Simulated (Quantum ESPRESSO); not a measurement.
Entries from a set of simulations; values are calculated unless marked as measured.

```cif
data_zrb2
_symmetry_space_group_name_H-M 'P6/mmm'
_symmetry_Int_Tables_number 191
_cell_length_a 3.1723
_cell_length_b 3.1723
_cell_length_c 3.5402
_cell_angle_alpha 90.000
_cell_angle_beta 90.000
_cell_angle_gamma 120.000
_cell_volume 30.85
loop_
_atom_site_label
_atom_site_type_symbol
_atom_site_symmetry_multiplicity
_atom_site_Wyckoff_symbol
_atom_site_fract_x
_atom_site_fract_y
_atom_site_fract_z
_atom_site_occupancy
Zr1 Zr 1 a 0.00000 0.00000 0.00000 1
B1 B 2 d 0.33333 0.66667 0.50000 1
_calc_subject 'ZrB2 (P6/mmm): pw.x, ph.x and EPW'
_calc_method 'DFT PBE, scalar-relativistic, plane waves, PseudoDojo 0.4.1 norm-conserving pseudopotentials'
_calc_program 'Quantum ESPRESSO 7.5'
_calc_settings_of_one_run 'cutoff 1034 eV, cold occupations, smearing width 0.2721 eV, n Wannier 14, projections Zr: s;d, B: s;p, frozen window top 2.5 eV over the Fermi level, coarse k mesh 9×9×6, 3×3×2 q-mesh, 9×9×6 k-mesh, fine q mesh 16×16×12, fine mesh 32×32×24, delta width 0 eV; 0 is adaptive, window 0.32 eV, temperatures (150, 200, 273, 300, 400, 500) K'
_calc_cost '14 runs, 63 min in all on 8 MPI ranks of Arm Neoverse V2, shared host (the runs of this entry)'
_calc_notes 'No branch goes imaginary on this path. Between 150 and 500 K the resistivity rises by a factor of 1.97, against 3.33 for a straight line through the origin; phonon scattering should fall faster than that line on cooling, so the temperature dependence is not converged. The q mesh of ph.x (3×3×2), the k mesh and smearing of the ground state (9×9×6) and EPW’s coarse k mesh (9×9×6) were not varied. Only scattering by harmonic phonons counts; impurities, grain boundaries and thermal expansion are left out.'
_calc_wannier_functions_band_error '14 functions; 16 meV r.m.s.'
_calc_resistivity_at_300_k_20x20x14 '11.9 μΩ cm'
_calc_resistivity_at_300_k_26x26x20 '7.85 μΩ cm'
_calc_resistivity_at_300_k_32x32x24 '8.21 μΩ cm'
```

[The logs of pw.x and epw.x are selected lines.]

[Logs are printed without paths, hosts, clocks, repeated set-up lines and the standing remarks that a program may print on its own settings, such as how far it seeks lower states.]

[Hosts, paths, dates, database ids (printed as entryN), source tags and the programs' standing remarks are cut or masked in the printed files.]
